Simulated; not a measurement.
**CuCl (Nantokite): the HSE06 gap against the k mesh of the hybrid**

Aim: see how gap, energy and time of CuCl (Nantokite) follow the k mesh of the hybrid.

Main program and level: unnamed code; DFT, HSE06, plane waves, PAW; PAW set soft_1.

The database entry behind the starting cell differs from later determinations by our own check (0.1 to 0.3 % short, probably kX units), so it need not match the best structure at ambient conditions.

## 1. Starting point

It takes space group F-43m (No. 216, cubic). Conventional cell: a = 5.406 Å, b = 5.406 Å, c = 5.406 Å, α = 90.00°, β = 90.00°, γ = 90.00°. Cu has 4 Cl at 2.34 Å nearest. Cl has 4 Cu at 2.34 Å nearest. Farther neighbours and most contacts between anions are not listed.

The cell and positions come from the Crystallography Open Database and are kept as given unless a step says otherwise.

## 2. k mesh of the hybrid: 2×2×2

input.yaml

```yaml
crystal:
  lattice:
    - [0.0, 2.70285, 2.70285]
    - [2.70285, 0.0, 2.70285]
    - [2.70285, 2.70285, 0.0]
  atoms:
    - { symbol: Cu, position: [0.0, 0.0, 0.0] }
    - { symbol: Cl, position: [0.25, 0.25, 0.25] }
kpoints:
  mp_grid: { grid: [2, 2, 2] }
  band_path:
    path:
      - [0.0, 0.0, 0.0]
      - [-0.5, -0.5, 0.0]
      - [-0.375, -0.375, 0.25]
      - [-0.375, 0.0, 0.375]
      - [0.0, 0.0, 0.5]
      - [-0.5, -0.25, 0.25]
    npoints: 1
hamiltonian:
  xc: hse06
  pseudopotentials: { kind: paw, paw: { folder: soft_1 } }
scf:
  occupations: { method: fixed }
  n_extra_bands: 4
output:
  eigenvalues: true
```

Launch:

```
> dft run input.yaml --threads 3 --pin off --max-ram 92160MiB --backend cuda --events-out ev --progress --plain --runs-dir out --devices 1 --max-vram 13GiB
```

Numbers of over 12 decimals in the logs are rounded to 6 here.

Log:

```text
scf.n_extra_bands = 4 over 13 filled bands (N_el = 26.0): the run solves 17 bands
exact exchange: scf.exx.singularity resolves to wigner_seitz, which cuts the screened interaction at the faces of the exchange supercell's Wigner-Seitz cell, so that each pair interacts once, at the shortest of its separations (the periodic images that this leaves out come, for a point-like exchange hole, to about 0.143 eV on a filled level). The cut falls within the interaction's reach, and what an exchange supercel [...]
GPUs: using 1 of 1 available (devices: 1).
Engine: dft, x86_64-unknown-linux-gnu
Pseudopotentials: kind: paw
Pseudopotential: Cu, paw, valence charge 19, recommended cutoff 420 eV (normal), soft_1/Cu.paw
Pseudopotential: Cl, paw, valence charge 7, recommended cutoff 420 eV (normal), soft_1/Cl.paw
Functional definition: HSE06
  parameter a = 0.25
  parameter omega = 0.11/bohr
  exchange = pbe_x - a*pbe_x_sr(omega) + a*exact_x_sr(omega)
  correlation = pbe_c
davidson cushion auto → on  (no smearing: the cushion is to keep the highest requested band from converging to the state above it; pin scf.eigensolver.cushion to override)
device memory: the entry about to start is reckoned to put 0.8 GiB on a device that reports 42.3 GiB free (of which the cap on the GPU budget leaves the run 13.0 GiB)
GPU FFT provider: cuFFT
GPU libraries: cuBLAS 13.8.2, cuFFT 12.4.0, cuSOLVER 12.3.4
Crystal: 2 atoms, lattice volume = 39.491 Å³
Basis set: ecut = 420 eV, 749 PW (Γ)
Bands: 17, of which v1, the nominal top of the filled ones, is band 13 counted from 1 (12 counted from 0)
Symmetry: 24 space group operations
Space group: F-43m (ITA 216), of the structure as read, at distance tolerance 3.4e-5 Å
k-points: 3 of 8
Non-local potential: Cu, projectors of the file, l = 0: 3, l = 1: 2, l = 2: 3, l = 3: 1
Non-local potential: Cl, projectors of the file, l = 0: 2, l = 1: 2, l = 2: 1
PAW form: soft (Blöchl's): semilocal exchange-correlation on the pseudo side does not see the compensation charge
PAW frozen core: Cu, regenerated for the run's functional, and the local potential with it (the file was generated under x = pbe(κ = 0.804, μ = 0.219515), c = pbe(β = 0.066725))
PAW frozen core: Cl, regenerated for the run's functional, and the local potential with it (the file was generated under x = pbe(κ = 0.804, μ = 0.219515), c = pbe(β = 0.066725))
PAW one-centre angular grid: Cu, 590 points (default); XC on 64 Gauss nodes
PAW one-centre angular grid: Cl, 110 points (default); XC on 64 Gauss nodes
Initial density: superposition of atomic densities (chi_scale 0.1, normalization cell, long waves kept (reshape's long-wave potential 0.00 eV rms))
Initial wavefunctions: pseudopotential atomic-orbital guess
GPU buffer pool allocated for 19683 grid points (all kernels)
GPU transforms: local potential and band sums: pruned to the plane-wave sphere, on 25×25×25
Functional: x = pbe(κ = 0.804, μ = 0.219515), c = pbe(β = 0.066725), warm-up for x = pbe(κ = 0.804, μ = 0.219515) + 0.25 (exact − pbe) at short range (hse, ω = 0.207870 Å⁻¹), c = pbe(β = 0.066725); HSE06 as pw.x's `hse` composes it (authors' and Libxc's form: `xc: wpbeh`)
SCF iter   1: F=—  HF=-7705.620044 eV  |F-HF|=—  |Δ(HF+E_count)|=         —  Δρ=9.74e-2  dr2=2.89e0  ethr=1.00e-1  ⟨swp⟩=5.7  Hψ=164  notcnv=0
preconditioner: auto → none  [insulator: Δε(μ)=1.809 eV  Ē_g=11.518 eV  n_scr=14 (ndim 8)  ℏωp=25.1 eV  f_vac=0.098]
SCF iter   2: F=—  HF=-7706.216611 eV  |F-HF|=—  |Δ(HF+E_count)|=   5.97e-1  Δρ=1.92e-1  dr2=8.72e0  ethr=1.11e-2  ⟨swp⟩=3.3  Hψ=152  notcnv=0  recentre
SCF iter   3: F=—  HF=-7705.010172 eV  |F-HF|=—  |Δ(HF+E_count)|=    1.21e0  Δρ=3.23e-2  dr2=3.65e-1  ethr=1.11e-2  ⟨swp⟩=3.0  Hψ=138  notcnv=0
iter 4 solved again at ethr=1.12e-4 eV; its pass at ethr=1.40e-3 eV (dr2=2.92e-2 eV) is discarded
SCF iter   4: F=—  HF=-7704.954416 eV  |F-HF|=—  |Δ(HF+E_count)|=   5.58e-2  Δρ=1.36e-2  dr2=2.93e-2  ethr=1.12e-4  ⟨swp⟩=2.0  Hψ=250  notcnv=0
[...]
preconditioner: auto → none  [insulator: Δε(μ)=3.006 eV  Ē_g=13.049 eV  n_scr=14 (ndim 8)  ℏωp=25.1 eV  f_vac=0.164]
SCF iter   2: F=—  HF=-7705.127063 eV  |F-HF|=—  |Δ(HF+E_count)|=   4.52e-2  Δρ=2.45e-2  dr2=2.06e-1  ethr=9.49e-7  ⟨swp⟩=4.0  Hψ=199  notcnv=0
SCF iter   3: F=—  HF=-7705.083558 eV  |F-HF|=—  |Δ(HF+E_count)|=   4.35e-2  Δρ=1.56e-3  dr2=2.29e-3  ethr=9.49e-7  ⟨swp⟩=5.0  Hψ=225  notcnv=0
SCF iter   4: F=—  HF=-7705.095673 eV  |F-HF|=—  |Δ(HF+E_count)|=   1.21e-2  Δρ=2.71e-3  dr2=1.79e-3  ethr=9.49e-7  ⟨swp⟩=4.0  Hψ=177  notcnv=0
SCF iter   5: F=—  HF=-7705.095391 eV  |F-HF|=—  |Δ(HF+E_count)|=   2.82e-4  Δρ=4.41e-4  dr2=8.50e-5  ethr=9.49e-7  ⟨swp⟩=4.0  Hψ=170  notcnv=0
SCF iter   6: F=—  HF=-7705.095653 eV  |F-HF|=—  |Δ(HF+E_count)|=   2.62e-4  Δρ=6.27e-4  dr2=1.05e-4  ethr=1.66e-7  ⟨swp⟩=3.7  Hψ=153  notcnv=0
SCF iter   7: F=-7705.095623 eV  HF=-7705.095628 eV  |F-HF|=4.62e-6  |Δ(HF+E_count)|=   2.55e-5  Δρ=1.19e-4  dr2=8.20e-6  ethr=1.66e-7  ⟨swp⟩=3.0  Hψ=140  notcnv=0
SCF 2 stopped early in 7 iterations: F = -7705.095623 eV  dr2 = 8.20e-6
  greatest PAW one-centre occupation: 1.001 electrons in one spin orbital (limit 2), on the Cu atom at site 0 (counted from 0), in its partial waves of l = 0
hybrid outer 1: dexx = +1.335e-2 eV, tail = 7.43e-5 eV
GPU FFT provider: cuFFT
GPU libraries: cuBLAS 13.8.2, cuFFT 12.4.0, cuSOLVER 12.3.4
GPU buffer pool allocated for 19683 grid points (all kernels)
GPU transforms: local potential and band sums: pruned to the plane-wave sphere, on 25×25×25
Exchange kernel: α = 0.2500, screened, ω = 0.2079 Å⁻¹, Wigner–Seitz truncation, v(0) = 684.2660 eV·Å³, q-mesh 2×2×2, nearest image of the exchange supercell L = 7.64 Å, pair-density grid 15×15×15, without the augmentation charges, whose exchange is taken in its separable form by FFT convolution over the k-point mesh (sized by the pseudopotential files, 24×24×24 at the most), smooth part of the exact exchange by density-matrix convolution in up to 153.7 MiB of GPU memory as planned if the GPU has room (build and FFT work areas not counted)
Frozen-core exchange: fock
SCF iter   1: F=—  HF=-7705.095389 eV  |F-HF|=—  |Δ(HF+E_count)|=         —  Δρ=7.62e-5  dr2=1.84e-6  ethr=1.43e-6  ⟨swp⟩=3.0  Hψ=120  notcnv=0
preconditioner: auto → none  [insulator: Δε(μ)=2.534 eV  Ē_g=12.690 eV  n_scr=14 (ndim 8)  ℏωp=25.1 eV  f_vac=0.173]
SCF iter   2: F=—  HF=-7705.095389 eV  |F-HF|=—  |Δ(HF+E_count)|=   2.53e-8  Δρ=4.74e-5  dr2=5.01e-7  ethr=6.83e-9  ⟨swp⟩=3.3  Hψ=158  notcnv=0
SCF iter   3: F=—  HF=-7705.095389 eV  |F-HF|=—  |Δ(HF+E_count)|=   2.35e-8  Δρ=1.20e-5  dr2=1.24e-7  ethr=1.70e-9  ⟨swp⟩=3.0  Hψ=137  notcnv=0
SCF iter   4: F=-7705.095389 eV  HF=-7705.095389 eV  |F-HF|=6.81e-8  |Δ(HF+E_count)|=   4.83e-7  Δρ=1.59e-5  dr2=5.07e-8  ethr=1.82e-10  ⟨swp⟩=4.3  Hψ=185  notcnv=0
SCF 3 converged in 4 iterations: F = -7705.095389 eV  dr2 = 5.07e-8
hybrid outer 2: dexx = +6.069e-7 eV, tail = 1.86e-7 eV, Δε = 4.65e-3 eV (about 3.59e-4 eV left of the loop's levels)
device memory: the entry about to start is reckoned to put 0.3 GiB on a device that reports 40.7 GiB free (of which the cap on the GPU budget leaves the run 13.0 GiB)
NSCF: frozen V_eff on 6 k-points
hybrid SCF converged: 2 outer / 11 inner (+6 warm-up), last move |dexx| = 6.07e-7 eV, tail = 1.86e-7 eV
Stability not checked: this state was not tested for a lower state beside it, because the functional holds exact exchange (a hybrid, or Hartree-Fock), whose exchange loop this test does not read (fock_operator; see scf.lower_state_search)
Free energy (F): -7705.095389 eV
Frozen-core exchange: fock
Harris-Foulkes:  -7705.095389 eV  (|F-HF|=6.81e-8)
Internal energy: -7705.095389 eV  (E = F + TS)
E sigma→0 (E₀):  -7705.095389 eV
Fermi energy:    5.988594 eV
--- Per-component energies (eV) ---
  E_band       = -586.367479
  E_kinetic    = 413.281694
  E_local      = -6340.925155  (includes V_loc(G=0)·N_el)
  E_nonlocal   = 950.564627
  E_hartree    = 2727.872140
  E_xc         = -139.681721
  E_vxc        = -161.239590  (∫ρ·V_xc dr)
  E_exx        = -125.201798  (= α·E_x^exact, valence–valence)
  E_paw        = -2402.870056  (= ΣΔE_a)
  E_vpaw       = -653.411838  (= ΣTr[D̂ρ^β])
  E_aug_tail   = 0.001133  (compensation charges beyond the density's cutoff)
  E_ewald      = -2787.799838
  E_core_change = -0.336415  (= ΣΔE_core)
  E_smearing   = -0.000000  (= −TS)
  E_closure    = -0.000000  (closes the sum)
  Σ components = -7705.095389   (vs F -7705.095389, Δ=9.09e-13)
--- Band table (eV) ---
  k-point 0: bands = [... 9 lower, 4.1027, 5.9886, 5.9886, 5.9886, 8.5212, 14.7254, 14.7254, 14.7254]
  k-point 1: bands = [... 9 lower, 4.1694, 4.2191, 5.3139, 5.3139, 10.9400, 14.8414, 15.1053, 15.1053]
  k-point 2: bands = [... 9 lower, 4.2757, 4.3609, 4.5499, 4.5499, 11.1304, 12.5095, 16.9215, 19.3279]
```

Wall time 9.3 s (1 × NVIDIA H100 80GB HBM3 (shared by 6 runs) with 3 threads of AMD EPYC 7R13 (Zen 3), shared host); peak memory 0.99 GiB.

The column dr2 measures how far the density is from self-consistency, as an energy; F and HF (Harris–Foulkes) agree once it is small.

Numbers from this step:

```yaml
gap: 2.533 eV
valence_top_at: Γ
conduction_bottom_at: Γ
least_direct_gap: 2.533 eV
exact_exchange_fraction: 0.25
```

The gap is direct, at Γ.

## 3. k mesh of the hybrid: 4×4×4

Changes to input.yaml since step 2:

```diff
@@ -9,3 +9,3 @@
 kpoints:
-  mp_grid: { grid: [2, 2, 2] }
+  mp_grid: { grid: [4, 4, 4] }
   band_path:
@@ -27 +27,5 @@
   eigenvalues: true
+  write_density: true
+  write_potential: true
+  elf: true
+  volumetric_format: npy
```

Log:

```text
[...]
GPUs: using 1 of 1 available (devices: 1).
[...]
GPU FFT provider: cuFFT
GPU libraries: cuBLAS 13.8.2, cuFFT 12.4.0, cuSOLVER 12.3.4
Crystal: 2 atoms, lattice volume = 39.491 Å³
Basis set: ecut = 420 eV, 749 PW (Γ)
Bands: 17, of which v1, the nominal top of the filled ones, is band 13 counted from 1 (12 counted from 0)
[... 1 set-up line as in the run before ...]
[...]
k-points: 8 of 64 (time reversal used)
[...]
Internal energy: -7705.527867 eV  (E = F + TS)
E sigma→0 (E₀):  -7705.527867 eV
Fermi energy:    6.008827 eV
[...]
--- Band table (eV; the first three rows and the last of 8) ---
  k-point 0: bands = [... 9 lower, 4.1666, 6.0088, 6.0088, 6.0088, 8.3792, 14.6466, 14.6466, 14.6466]
  k-point 1: bands = [... 9 lower, 4.1588, 4.9725, 5.6992, 5.6992, 10.0948, 13.9466, 15.1684, 15.1684]
  k-point 2: bands = [... 9 lower, 4.2359, 4.2932, 5.3443, 5.3443, 10.8336, 14.7325, 15.0321, 15.0321]
  k-point 7: bands = [... 9 lower, 4.0724, 4.3617, 4.5314, 4.9930, 12.7406, 13.4469, 15.3958, 15.5279]
[key lines of the parts left out:]
Free energy (F): -7705.527867 eV
```

The job ended after 19 s (1 × NVIDIA H100 80GB HBM3 (shared by 6 runs) with 3 threads; peak memory 1 GiB; 10 s of CPU time).

This step gave:

| Property | Result |
| --- | --- |
| gap | 2.370 eV |
| valence top at | Γ |
| conduction bottom at | Γ |
| least direct gap | 2.370 eV |

The gap is 2.370 eV, −0.162 eV from the run before at this level.

## 4. The series

Differences are against the last row; a negative gap means that bands overlap, and a run with a band path holds that path's time. Times are wall times on 1 × NVIDIA H100 80GB HBM3 (shared by 6 runs) with 3 threads of AMD EPYC 7R13 (Zen 3), shared host, good to a factor of about two.

```csv
k mesh of the hybrid,gap (eV),direct gap (eV),gap error (eV),energy error (meV/atom),irreducible k,time
2×2×2,2.533,2.533,+0.162,+216.2,3,9.3 s
4×4×4,2.370,2.370,+0.000,+0.0,8,19 s
```

## 5. What came out

| Item | Value |
| --- | --- |
| 2×2×2 | 2.533 eV |
| 4×4×4 | 2.370 eV |

**Reading.** The gap holds to 0.02 eV from 4×4×4 on, the last run itself, so the series does not show convergence. At 2×2×2 the gap is off by +0.162 eV and the energy by +216 meV/atom. The gap is read over the mesh and added points near the edges, so meshes differ mainly through the density and, for a hybrid, the exchange operator. The runs have no spin polarisation. For a closed low-spin shell that is the natural state; where a d or f shell is open it is a constraint, and the gap is then not the crystal's own.

[Paths, hosts, dates, memory and timing lines, banners, echoed tables and standing remarks are left out of the program output.]

[Logs are printed without paths, hosts, clocks, repeated set-up lines and the standing remarks that a program may print on its own settings, such as how far it seeks lower states.]

[Runs of the session that timed out or met a known fault of the program may be left out.]

[Cells called generated may have been cut or substituted from an entry of the Crystallography Open Database or the Materials Project.]

[Hosts, paths, dates, database ids (printed as entryN), source tags and the programs' standing remarks are cut or masked in the printed files.]
